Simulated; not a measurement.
WO3 (P4/nmm), computed twice by G0W0.

The database entry behind the starting cell lists a temperature of 1200 K, so it need not match the best structure at ambient conditions.

It takes space group P4/nmm (No. 129, tetragonal). Conventional cell: a = 5.303 Å, b = 5.303 Å, c = 3.935 Å, α = 90.00°, β = 90.00°, γ = 90.00°. Nearest to W lie 6 O at 1.73 to 2.21 Å. O has 2 W at 1.89 Å nearest. Nearest to O lie 2 W at 1.73 to 2.21 Å. Farther neighbours and most contacts between anions are not listed.

```xyz
8
Lattice="5.3031 0.0000 0.0000 0.0000 5.3031 0.0000 0.0000 0.0000 3.9348" Properties=species:S:1:pos:R:3 pbc="T T T"
W     2.6515    0.0000    3.6735
W     0.0000    2.6515    0.2613
O     1.3258    3.9773    0.0000
O     3.9773    3.9773    0.0000
O     3.9773    1.3258    0.0000
O     1.3258    1.3258    0.0000
O     2.6515    0.0000    1.9438
O     0.0000    2.6515    1.9910
```

The cell and positions come from the Crystallography Open Database and are kept as given unless a step says otherwise. Spin-orbit coupling is left out unless a run names it. PAW set soft_2, made with PBE.

The first (start LDA, 4×4×4 mesh, 993 empty bands, screening to 250 eV; 1 × NVIDIA H100 80GB HBM3 (shared by 3 runs) with 3 threads of AMD EPYC 7R13 (Zen 3), shared host) gave, on its mesh: starting gap 0.52 eV, G0W0 gap 1.57 eV, RPA ε∞ (mean) 7.70, 86 s.

The second gave: starting gap 0.52 eV, G0W0 gap 1.50 eV, RPA ε∞ (mean) 7.71, 22 s.

Question: What was changed in the input? Choose among start, files, mesh, bands and cutoff, frequency model or another key.

Changed: empty bands from 993 to 461 and screening cutoff (eV) from 250.0 to 150. The starting gap stayed, which rules out the functional and points to the GW step. Other changes could give like numbers; this is the one that was made.

Limits: not at the basis limit; no spin-orbit coupling; coarse k mesh.

[Paths, hosts, dates, memory and timing lines, banners, echoed tables and standing remarks are left out of the program output.]

[Logs are printed without paths, hosts, clocks, repeated set-up lines and the standing remarks that a program may print on its own settings, such as how far it seeks lower states.]

[Runs of the session that timed out or met a known fault of the program may be left out.]

[Cells called generated may have been cut or substituted from an entry of the Crystallography Open Database or the Materials Project.]

[Hosts, paths, dates, database ids (printed as entryN), source tags and the programs' standing remarks are cut or masked in the printed files.]
